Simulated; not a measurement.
# Bi_Mg (−1) in a 72-atom cell of MgF2 (P4_2/mnm)

One charge state (−1) of a substitutional impurity in MgF2 (P4_2/mnm), run in a cell of 72 host atoms with 1 Mg taken out and 1 Bi put in.

Program: an electronic-structure code. Level of theory: plane-wave PAW DFT, PBEsol; relaxation and single points of a defect supercell at fixed charge in a uniform background. Results are calculated unless marked as measured.

## 1. Starting point

The cell holds 72 atoms: 23 Mg, 48 F and 1 Bi. Its edges and angles: a = 9.279 Å, b = 9.279 Å, c = 9.191 Å, α = 90.0°, β = 90.0°, γ = 90.0°. It derives from MgF2 (space group P4_2/mnm). Nearest the centre at fractional (0.500, 0.500, 0.667): Bi68 at 0.00 Å, F15 at 1.99 Å, F71 at 1.99 Å, F28 at 2.00 Å, F54 at 2.00 Å, F34 at 2.00 Å, F48 at 2.00 Å, Mg62 at 3.06 Å. The cell carries charge −1.

Screening for the image-charge correction: ε∞ = (2.03, 2.03, 2.06), ε0 = (5.73, 5.73, 4.84), from a response run on this crystal (DFPT, PBEsol) at that run's own cell.

The cell's shortest repeat is 9.2 Å.

## 2. Geometry, PBEsol

Random displacements of about 0.05 Å break the site symmetry at the start, so that the relaxation can reach a distorted minimum if there is one. Forces are taken at one point at (¼, ¼, ¼). The cell holds 1 electron more than the neutral one, with a uniform background that keeps it neutral on the whole.

Contents of qm1.relax/input.yaml:

```yaml
crystal:
  lattice:
    - [9.27873723, 0.0, 0.0]
    - [0.0, 9.27873723, 0.0]
    - [0.0, 0.0, 9.19092355]
  atoms:
    - { symbol: Mg, position: [0.25, 0.25, 0.16666667] }
    - { symbol: Mg, position: [0.0, 0.0, 0.0] }
    - { symbol: F, position: [0.34826869, 0.34826869, 0.0] }
    - { symbol: F, position: [0.40173131, 0.09826869, 0.16666667] }
    - { symbol: F, position: [0.15173131, 0.15173131, 0.0] }
    - { symbol: F, position: [0.09826869, 0.40173131, 0.16666667] }
    - { symbol: Mg, position: [0.25, 0.25, 0.5] }
    - { symbol: Mg, position: [0.0, 0.0, 0.33333333] }
    - { symbol: F, position: [0.34826869, 0.34826869, 0.33333333] }
    - { symbol: F, position: [0.40173131, 0.09826869, 0.5] }
    - { symbol: F, position: [0.15173131, 0.15173131, 0.33333333] }
    - { symbol: F, position: [0.09826869, 0.40173131, 0.5] }
    - { symbol: Mg, position: [0.25, 0.25, 0.83333333] }
    - { symbol: Mg, position: [0.0, 0.0, 0.66666667] }
    - { symbol: F, position: [0.34826869, 0.34826869, 0.66666667] }
    - { symbol: F, position: [0.40173131, 0.09826869, 0.83333333] }
    - { symbol: F, position: [0.15173131, 0.15173131, 0.66666667] }
    - { symbol: F, position: [0.09826869, 0.40173131, 0.83333333] }
    - { symbol: Mg, position: [0.25, 0.75, 0.16666667] }
    - { symbol: Mg, position: [0.0, 0.5, 0.0] }
    - { symbol: F, position: [0.34826869, 0.84826869, 0.0] }
    - { symbol: F, position: [0.40173131, 0.59826869, 0.16666667] }
    - { symbol: F, position: [0.15173131, 0.65173131, 0.0] }
    - { symbol: F, position: [0.09826869, 0.90173131, 0.16666667] }
    - { symbol: Mg, position: [0.25, 0.75, 0.5] }
    - { symbol: Mg, position: [0.0, 0.5, 0.33333333] }
    - { symbol: F, position: [0.34826869, 0.84826869, 0.33333333] }
    - { symbol: F, position: [0.40173131, 0.59826869, 0.5] }
    - { symbol: F, position: [0.15173131, 0.65173131, 0.33333333] }
    - { symbol: F, position: [0.09826869, 0.90173131, 0.5] }
    - { symbol: Mg, position: [0.25, 0.75, 0.83333333] }
    - { symbol: Mg, position: [0.0, 0.5, 0.66666667] }
    - { symbol: F, position: [0.34826869, 0.84826869, 0.66666667] }
    - { symbol: F, position: [0.40173131, 0.59826869, 0.83333333] }
    - { symbol: F, position: [0.15173131, 0.65173131, 0.66666667] }
    - { symbol: F, position: [0.09826869, 0.90173131, 0.83333333] }
    - { symbol: Mg, position: [0.75, 0.25, 0.16666667] }
    - { symbol: Mg, position: [0.5, 0.0, 0.0] }
    - { symbol: F, position: [0.84826869, 0.34826869, 0.0] }
    - { symbol: F, position: [0.90173131, 0.09826869, 0.16666667] }
    - { symbol: F, position: [0.65173131, 0.15173131, 0.0] }
    - { symbol: F, position: [0.59826869, 0.40173131, 0.16666667] }
    - { symbol: Mg, position: [0.75, 0.25, 0.5] }
    - { symbol: Mg, position: [0.5, 0.0, 0.33333333] }
    - { symbol: F, position: [0.84826869, 0.34826869, 0.33333333] }
    - { symbol: F, position: [0.90173131, 0.09826869, 0.5] }
    - { symbol: F, position: [0.65173131, 0.15173131, 0.33333333] }
    - { symbol: F, position: [0.59826869, 0.40173131, 0.5] }
    - { symbol: Mg, position: [0.75, 0.25, 0.83333333] }
    - { symbol: Mg, position: [0.5, 0.0, 0.66666667] }
    - { symbol: F, position: [0.84826869, 0.34826869, 0.66666667] }
    - { symbol: F, position: [0.90173131, 0.09826869, 0.83333333] }
    - { symbol: F, position: [0.65173131, 0.15173131, 0.66666667] }
    - { symbol: F, position: [0.59826869, 0.40173131, 0.83333333] }
    - { symbol: Mg, position: [0.75, 0.75, 0.16666667] }
    - { symbol: Mg, position: [0.5, 0.5, 0.0] }
    - { symbol: F, position: [0.84826869, 0.84826869, 0.0] }
    - { symbol: F, position: [0.90173131, 0.59826869, 0.16666667] }
    - { symbol: F, position: [0.65173131, 0.65173131, 0.0] }
    - { symbol: F, position: [0.59826869, 0.90173131, 0.16666667] }
    - { symbol: Mg, position: [0.75, 0.75, 0.5] }
    - { symbol: Mg, position: [0.5, 0.5, 0.33333333] }
    - { symbol: F, position: [0.84826869, 0.84826869, 0.33333333] }
    - { symbol: F, position: [0.90173131, 0.59826869, 0.5] }
    - { symbol: F, position: [0.65173131, 0.65173131, 0.33333333] }
    - { symbol: F, position: [0.59826869, 0.90173131, 0.5] }
    - { symbol: Mg, position: [0.75, 0.75, 0.83333333] }
    - { symbol: Bi, position: [0.5, 0.5, 0.66666667] }
    - { symbol: F, position: [0.84826869, 0.84826869, 0.66666667] }
    - { symbol: F, position: [0.90173131, 0.59826869, 0.83333333] }
    - { symbol: F, position: [0.65173131, 0.65173131, 0.66666667] }
    - { symbol: F, position: [0.59826869, 0.90173131, 0.83333333] }
  host:
    repeats: [2, 2, 3]
    atoms:
      - { symbol: Mg, position: [0.5, 0.5, 0.5] }
      - { symbol: Mg, position: [0.0, 0.0, 0.0] }
      - { symbol: F, position: [0.69653738, 0.69653738, 0.0] }
      - { symbol: F, position: [0.80346262, 0.19653738, 0.5] }
      - { symbol: F, position: [0.30346262, 0.30346262, 0.0] }
      - { symbol: F, position: [0.19653738, 0.80346262, 0.5] }
total_charge: -1
basis:
  ecutwfc: 420
  xc_grid: 2
hamiltonian:
  xc: pbesol
  pseudopotentials: { kind: paw, paw: { folder: soft_1 }, xc_functional: pbe }
kpoints:
  mp_grid: { grid: [1, 1, 1], shift: [0.25, 0.25, 0.25] }
scf:
  occupations: { method: fixed }
  max_iter: 60
output:
  forces: true
  charged_corrections:
    epsilon: [2.03, 2.03, 2.06]
    static_epsilon: [5.73, 5.73, 4.84]
    defect_position: [0.5, 0.5, 0.666667]
relax:
  f_tol: 0.02
  max_steps: 80
  random_displacement: { amplitude: 0.05, seed: 5596 }
checkpoint:
  write: "../qm1.relax.run"
  compress: false
  write_wavefunctions: true
  write_every: 100000
```

On the command line:

```sh
> dft run input.yaml --threads 4 --pin off --max-ram 7536MiB --backend cpu --events-out ev --progress --plain --runs-dir out
```

Numbers of over 12 decimals in the logs are rounded to 6 here.

What it wrote:

```text
[... repeated set-up lines and file paths are left out, and long positions are rounded to six places ...]
Engine: dft, x86_64-unknown-linux-gnu
Pseudopotentials: kind: paw
Pseudopotential: Mg, paw, valence charge 10, recommended cutoff 420 eV (normal), soft_1/Mg.paw
Pseudopotential: F, paw, valence charge 7, recommended cutoff 420 eV (normal), soft_1/F.paw
Pseudopotential: Bi, paw, valence charge 15, recommended cutoff 420 eV (normal), soft_1/Bi.paw
Functional definition: PBEsol
  exchange = pbesol_x
  correlation = pbesol_c
Crystal: 72 atoms, lattice volume = 791.292 Å³
Basis set: ecut = 420 eV, 15483 PW (Γ), exchange–correlation on 128×128×128 points (8 copies of the dense FFT grid, shifted against one another)
Bands: 363, of which v1, the nominal top of the filled ones, is band 291 counted from 1 (290 counted from 0)
Symmetry: 1 space group operations
k-points: 1
Non-local potential: Mg, projectors of the file, l = 0: 3, l = 1: 2, l = 2: 1
Non-local potential: F, projectors of the file, l = 0: 2, l = 1: 2, l = 2: 1
Non-local potential: Bi, projectors of the file, l = 0: 2, l = 1: 2, l = 2: 2, l = 3: 1
PAW form: soft (Blöchl's): semilocal exchange-correlation on the pseudo side does not see the compensation charge
PAW frozen core: Mg, regenerated for the run's functional, and the local potential with it (the file was generated under x = pbe(κ = 0.804, μ = 0.219515), c = pbe(β = 0.066725))
PAW frozen core: F, regenerated for the run's functional, and the local potential with it (the file was generated under x = pbe(κ = 0.804, μ = 0.219515), c = pbe(β = 0.066725))
PAW frozen core: Bi, regenerated for the run's functional, and the local potential with it (the file was generated under x = pbe(κ = 0.804, μ = 0.219515), c = pbe(β = 0.066725))
PAW one-centre angular grid: Mg, 110 points (default); XC on 64 Gauss nodes
PAW one-centre angular grid: F, 110 points (default); XC on 64 Gauss nodes
PAW one-centre angular grid: Bi, 590 points (default); XC on 64 Gauss nodes
Initial density: superposition of atomic densities (chi_scale 0.1, normalization cell, long waves kept (reshape's long-wave potential 0.14 eV rms))
Initial wavefunctions: pseudopotential atomic-orbital guess
Functional: x = pbesol(κ = 0.804, μ = 0.123457), c = pbesol(β = 0.046)
SCF iter   1: F=—  HF=-94765.627601 eV  |F-HF|=—  |Δ(HF+E_count)|=         —  Δρ=1.16e-1  dr2=7.30e1  ethr=3.10e-3  ⟨swp⟩=4.0  Hψ=1133  notcnv=0  defer=69
preconditioner: auto → Resta (q_TF=auto, 2.592 Å⁻¹)  ε∞=3.7  [insulator: Δε(μ)=0.930 eV  Ē_g=13.772 eV  n_scr=250 (ndim 8)  ℏωp=22.6 eV  f_vac=0.003  ε∞_Penn≈3.7]
SCF iter   2: F=—  HF=-94743.448500 eV  |F-HF|=—  |Δ(HF+E_count)|=    2.22e1  Δρ=4.65e-2  dr2=1.53e1  ethr=3.10e-3  ⟨swp⟩=3.0  Hψ=664  notcnv=0  defer=70
SCF iter   3: F=—  HF=-94740.344962 eV  |F-HF|=—  |Δ(HF+E_count)|=    3.10e0  Δρ=1.85e-2  dr2=3.19e0  ethr=2.62e-3  ⟨swp⟩=2.0  Hψ=548  notcnv=0  defer=66
SCF iter   4: F=—  HF=-94739.479133 eV  |F-HF|=—  |Δ(HF+E_count)|=   8.66e-1  Δρ=4.07e-3  dr2=1.60e-1  ethr=5.49e-4  ⟨swp⟩=3.0  Hψ=826  notcnv=0  defer=70
SCF iter   5: F=—  HF=-94739.475372 eV  |F-HF|=—  |Δ(HF+E_count)|=   3.76e-3  Δρ=1.34e-3  dr2=1.17e-2  ethr=2.76e-5  ⟨swp⟩=3.0  Hψ=681  notcnv=0  defer=70
SCF iter   6: F=—  HF=-94739.483800 eV  |F-HF|=—  |Δ(HF+E_count)|=   8.43e-3  Δρ=9.16e-4  dr2=3.67e-3  ethr=2.01e-6  ⟨swp⟩=2.0  Hψ=497  notcnv=0  defer=70
SCF iter   7: F=—  HF=-94739.485023 eV  |F-HF|=—  |Δ(HF+E_count)|=   1.22e-3  Δρ=1.62e-4  dr2=1.50e-4  ethr=6.31e-7  ⟨swp⟩=2.0  Hψ=497  notcnv=0  defer=70
SCF iter   8: F=—  HF=-94739.485250 eV  |F-HF|=—  |Δ(HF+E_count)|=   2.27e-4  Δρ=3.91e-5  dr2=8.27e-6  ethr=2.58e-8  ⟨swp⟩=2.0  Hψ=588  notcnv=0  defer=70
SCF iter   9: F=-94739.485253 eV  HF=-94739.485254 eV  |F-HF|=2.07e-7  |Δ(HF+E_count)|=   4.06e-6  Δρ=1.92e-5  dr2=1.87e-6  ethr=1.42e-9  ⟨swp⟩=4.0  Hψ=1147  notcnv=0
SCF 1 converged in 9 iterations: F = -94739.485253 eV  dr2 = 1.87e-6
  greatest PAW one-centre occupation: 1.000 electrons in one spin orbital (limit 2), on the Mg atom at site 6 (counted from 0), in its partial waves of l = 0
relax step   1: F+E_penalty+E_count = -94739.48525344 eV  Δ(F+E_penalty+E_count) = +0.000e0 eV  max|allowed force component| = 5.729e0 eV/Å  Δτ_max = 0.0000 Å  (9 SCF iters, dr2 threshold 1.00e-5 eV, accepted)
[... the SCF cycles and remarks between the steps are left out from here to the last step ...]
relax step   2: F+E_penalty+E_count = -94743.51035147 eV  Δ(F+E_penalty+E_count) = -4.025e0 eV  max|allowed force component| = 2.333e0 eV/Å  Δτ_max = 0.1975 Å  (24 SCF iters, dr2 threshold 1.00e-4 eV, accepted)
relax step   3: F+E_penalty+E_count = -94745.22375088 eV  Δ(F+E_penalty+E_count) = -1.713e0 eV  max|allowed force component| = 1.471e0 eV/Å  Δτ_max = 0.1984 Å  (15 SCF iters, dr2 threshold 1.00e-4 eV, accepted)
relax step   4: F+E_penalty+E_count = -94746.20257302 eV  Δ(F+E_penalty+E_count) = -9.788e-1 eV  max|allowed force component| = 5.622e-1 eV/Å  Δτ_max = 0.1942 Å  (7 SCF iters, dr2 threshold 1.00e-4 eV, accepted)
relax step   5: F+E_penalty+E_count = -94746.31937055 eV  Δ(F+E_penalty+E_count) = -1.168e-1 eV  max|allowed force component| = 6.988e-1 eV/Å  Δτ_max = 0.2000 Å  (6 SCF iters, dr2 threshold 4.62e-5 eV, accepted)
relax step   6: F+E_penalty+E_count = -94746.68909937 eV  Δ(F+E_penalty+E_count) = -3.697e-1 eV  max|allowed force component| = 4.383e-1 eV/Å  Δτ_max = 0.2000 Å  (6 SCF iters, dr2 threshold 7.13e-5 eV, accepted)
relax step   7: F+E_penalty+E_count = -94746.74649489 eV  Δ(F+E_penalty+E_count) = -5.740e-2 eV  max|allowed force component| = 3.405e-1 eV/Å  Δτ_max = 0.0929 Å  (5 SCF iters, dr2 threshold 7.56e-5 eV, accepted)
relax step   8: F+E_penalty+E_count = -94746.78042552 eV  Δ(F+E_penalty+E_count) = -3.393e-2 eV  max|allowed force component| = 3.412e-1 eV/Å  Δτ_max = 0.2000 Å  (6 SCF iters, dr2 threshold 4.56e-5 eV, accepted)
relax step   9: F+E_penalty+E_count = -94746.83355696 eV  Δ(F+E_penalty+E_count) = -5.313e-2 eV  max|allowed force component| = 2.301e-1 eV/Å  Δτ_max = 0.2000 Å  (6 SCF iters, dr2 threshold 7.02e-5 eV, accepted)
relax step  10: F+E_penalty+E_count = -94746.81790249 eV  Δ(F+E_penalty+E_count) = +1.565e-2 eV  max|allowed force component| = 3.418e-1 eV/Å  Δτ_max = 0.2000 Å  (6 SCF iters, dr2 threshold 2.41e-5 eV, rejected (line search))
relax step  11: F+E_penalty+E_count = -94746.86066457 eV  Δ(F+E_penalty+E_count) = -2.711e-2 eV  max|allowed force component| = 2.682e-1 eV/Å  Δτ_max = 0.0977 Å  (8 SCF iters, accepted)
relax step  12: F+E_penalty+E_count = -94746.86738256 eV  Δ(F+E_penalty+E_count) = -6.718e-3 eV  max|allowed force component| = 1.962e-1 eV/Å  Δτ_max = 0.1000 Å  (5 SCF iters, dr2 threshold 3.27e-5 eV, accepted)
relax step  13: F+E_penalty+E_count = -94746.76360051 eV  Δ(F+E_penalty+E_count) = +1.038e-1 eV  max|allowed force component| = 4.167e-1 eV/Å  Δτ_max = 0.1500 Å  (6 SCF iters, dr2 threshold 2.06e-5 eV, rejected (line search))
relax step  14: F+E_penalty+E_count = -94746.87771652 eV  Δ(F+E_penalty+E_count) = -1.033e-2 eV  max|allowed force component| = 3.089e-2 eV/Å  Δτ_max = 0.0375 Å  (8 SCF iters, accepted)
SCF iter   1: F=—  HF=-94746.877142 eV  |F-HF|=—  |Δ(HF+E_count)|=         —  Δρ=7.02e-4  dr2=3.12e-3  ethr=2.31e-6  ⟨swp⟩=5.0  Hψ=700  notcnv=0  defer=70
SCF iter   2: F=—  HF=-94746.876444 eV  |F-HF|=—  |Δ(HF+E_count)|=   6.98e-4  Δρ=3.27e-4  dr2=4.93e-4  ethr=5.35e-7  ⟨swp⟩=2.0  Hψ=541  notcnv=0  defer=70
SCF iter   3: F=—  HF=-94746.876349 eV  |F-HF|=—  |Δ(HF+E_count)|=   9.52e-5  Δρ=1.05e-4  dr2=5.37e-5  ethr=8.46e-8  ⟨swp⟩=2.0  Hψ=549  notcnv=0  defer=66
SCF iter   4: F=—  HF=-94746.878253 eV  |F-HF|=—  |Δ(HF+E_count)|=   1.90e-3  Δρ=3.48e-5  dr2=5.67e-6  ethr=9.22e-9  ⟨swp⟩=2.0  Hψ=545  notcnv=0  defer=66
SCF iter   5: F=—  HF=-94746.878254 eV  |F-HF|=—  |Δ(HF+E_count)|=   3.06e-7  Δρ=8.01e-6  dr2=3.85e-7  ethr=9.74e-10  ⟨swp⟩=2.0  Hψ=565  notcnv=0  defer=66
SCF iter   6: F=—  HF=-94746.878254 eV  |F-HF|=—  |Δ(HF+E_count)|=   1.29e-7  Δρ=4.59e-6  dr2=1.09e-7  ethr=1.72e-11  ⟨swp⟩=4.0  Hψ=1196  notcnv=0
SCF iter   7: F=-94746.878254 eV  HF=-94746.878254 eV  |F-HF|=1.56e-9  |Δ(HF+E_count)|=   1.31e-8  Δρ=1.04e-6  dr2=6.72e-9  ethr=1.72e-11  ⟨swp⟩=4.0  Hψ=1060  notcnv=0
SCF 15 converged in 7 iterations: F = -94746.878254 eV  dr2 = 6.72e-9
relax step  15: F+E_penalty+E_count = -94746.87825385 eV  Δ(F+E_penalty+E_count) = -5.373e-4 eV  max|allowed force component| = 8.334e-3 eV/Å  Δτ_max = 0.0098 Å  (7 SCF iters, accepted)
NSCF: frozen V_eff on 1 k-points
the band table was solved once a step of the walk had ended and its energy, with any forces and stress, was formed, with the checks that follow a solve (1508 applications of the Hamiltonian). They found nothing against the state; [...]
SCF converged after 7 iterations
Free energy (F): -94746.878254 eV
Harris-Foulkes:  -94746.878254 eV  (|F-HF|=1.56e-9)
Internal energy: -94746.878254 eV  (E = F + TS)
E sigma→0 (E₀):  -94746.878254 eV
Fermi energy:    8.271402 eV
--- Per-component energies (eV) ---
  E_band       = -9494.864919
  E_kinetic    = 11457.340768
  E_local      = -65741.890456  (includes V_loc(G=0)·N_el)
  E_nonlocal   = 9109.067235
  E_hartree    = 23058.879708
  E_xc         = -4445.303452
  E_vxc        = -5678.620124  (∫ρ·V_xc dr)
  E_paw        = -26691.937330  (= ΣΔE_a)
  E_vpaw       = -4758.551459  (= ΣTr[D̂ρ^β])
  E_aug_tail   = 0.029334  (compensation charges beyond the density's cutoff)
  E_ewald      = -41496.544937
  E_core_change = 3.480875  (= ΣΔE_core)
  E_smearing   = -0.000000  (= −TS)
  E_closure    = 0.000000  (closes the sum)
  E_deformation_potential = -13.175650  (in the stress; not in F)
  Σ components = -94746.878254   (vs F -94746.878254, Δ=0.00e0)
--- Forces (eV/Å), atoms counted from 1 ---
  atom   1  Mg    -0.00168245     0.00086758     0.00028110
  atom   2  Mg    -0.00051625     0.00292542     0.00114809
  [... 12 atoms left out ...]
  atom  15  F      0.00833465     0.00257506    -0.00175892
  [... 12 atoms left out ...]
  atom  28  F     -0.00003104     0.00774191     0.00473076
  [... 5 atoms left out ...]
  atom  34  F      0.00232465    -0.00213106    -0.00257269
  atom  35  F     -0.00070202     0.00164697    -0.00195913
  [... 12 atoms left out ...]
  atom  48  F     -0.00146989     0.00161428     0.00340267
  [... 5 atoms left out ...]
  atom  54  F     -0.00095193     0.00822551    -0.00489445
  [... 1 atom left out ...]
  atom  56  Mg    -0.00048062     0.00222482    -0.00435166
  [... 5 atoms left out ...]
  atom  62  Mg     0.00232729    -0.00294028     0.00461563
  [... 5 atoms left out ...]
  atom  68  Bi     0.00618990    -0.00156690    -0.00318105
  [... 2 atoms left out ...]
  atom  71  F     -0.00612461    -0.00517764    -0.00009951
  [... 1 atom left out ...]
  max |Σ_I F_I| component: 5.95e-5 eV/Å
--- Charged-cell corrections in eV (Makov–Payne, q = -1.000 e, ε = [5.730, 5.730, 4.840]) ---
  F (periodic)     = -94746.878254  (uncorrected; the corrections below are reported, never added to it)
  E_corr1          = +0.406973  (monopole, q²α_M/2ε̄L, of the cell on which ε is isotropic)
  F Makov-Payne    = -94746.471281  (F + E_corr1; no measured alignment; for a localised charge, not one spread in a band: unchecked)
  no potential alignment in this run, which stands beside a crystal: run the host's input off dft write-host-input, and read the two finished runs by dft place-levels (neither reads a slab, a wire or a sheet, whose cell leaves a vacuum)
--- Band table (eV) ---
  k-point 0: bands = ["-68.0699", "-68.0606", "-68.0586", "-68.0324", [... 355 left out ...] "18.1957", "18.2193", "18.2542", "18.3051"]
--- Relaxed structure (15 steps of the walk, 13 accepted, 0 SCFs on fresh bases) ---
  F+E_penalty+E_count = -94746.87825385 eV   max|allowed force component| = 8.334e-3 eV/Å
  atoms:
    - { symbol: Mg, position: [0.248843, 0.243852, 0.166618] }
    - { symbol: Mg, position: [0.001728, -0.000663, 0.001674] }
    [... 12 atoms left out ...]
    - { symbol: F, position: [0.313503, 0.355031, 0.666678] }
    [... 12 atoms left out ...]
    - { symbol: F, position: [0.363962, 0.578888, 0.444022] }
    [... 5 atoms left out ...]
    - { symbol: F, position: [0.364913, 0.580419, 0.888916] }
    - { symbol: F, position: [0.141545, 0.656566, 0.666915] }
    [... 12 atoms left out ...]
    - { symbol: F, position: [0.617521, 0.394062, 0.462740] }
    [... 5 atoms left out ...]
    - { symbol: F, position: [0.617316, 0.393165, 0.870894] }
    [... 1 atom left out ...]
    - { symbol: Mg, position: [0.505069, 0.489362, 0.009833] }
    [... 5 atoms left out ...]
    - { symbol: Mg, position: [0.504967, 0.489317, 0.323215] }
    [... 5 atoms left out ...]
    - { symbol: Bi, position: [0.472811, 0.559020, 0.666447] }
    [... 2 atoms left out ...]
    - { symbol: F, position: [0.692026, 0.660991, 0.666765] }
    [... 1 atom left out ...]
```

Wall time 2 min (4 threads of Intel Xeon Platinum 8375C at 2.90GHz (Ice Lake), shared host); peak memory 1.9 GiB; 7.2 min of CPU time.

The steps of the relaxation:

```
step  energy less that of the first step (eV)  largest force component (eV/Å)
   1                                   0.0000                          5.7288
   2                                  -4.0251                          2.3331
   3                                  -5.7385                          1.4707
   4                                  -6.7173                          0.5622
   5                                  -6.8341                          0.6988
   6                                  -7.2038                          0.4383
   7                                  -7.2612                          0.3405
   8                                  -7.2952                          0.3412
   9                                  -7.3483                          0.2301
  10                                  -7.3326                          0.3418
  11                                  -7.3754                          0.2682
  12                                  -7.3821                          0.1963
  13                                  -7.2783                          0.4167
  14                                  -7.3925                          0.0309
  15                                  -7.3930                          0.0083
```

Relaxation steps 10, 13 were tried and not accepted.

The atoms that moved most (Å, from the sites as typed, ahead of the random displacement, the mean shift of all atoms taken out):

```
atom      dx      dy      dz  length
 F28  -0.356  -0.185  -0.515   0.652
 F34  -0.347  -0.171   0.510   0.640
Bi68  -0.257   0.543  -0.002   0.601
 F33  -0.295   0.383   0.004   0.483
 F54   0.172  -0.084   0.345   0.394
 F48   0.173  -0.076  -0.343   0.392
 F71   0.369   0.081   0.001   0.378
 F15  -0.328   0.058   0.000   0.333
```

The largest force component ends at 0.0083 eV/Å, within the tolerance of 0.02 eV/Å. The energy fell by 7.39 eV, counted from the randomly displaced start.

Neighbours of Bi68 at the end:

```
atom  distance (Å)
 F71         2.243
 F34         2.285
 F28         2.288
 F15         2.402
 F48         2.766
 F54         2.774
Mg25         3.138
Mg31         3.148
 F35         3.204
```

(Part 1 of 2 ends here.)

[Logs are printed without paths, hosts, clocks, repeated set-up lines and the standing remarks that a program may print on its own settings, such as how far it seeks lower states.]

[Hosts, paths, dates, database ids (printed as entryN), source tags and the programs' standing remarks are cut or masked in the printed files.]

[A defect's name tells the site on which it was built; relaxed atoms can leave that site.]

[For some hosts the program warned that the k-mesh of the response run may be too coarse for force constants and the static dielectric constant; such warnings are not shown here.]
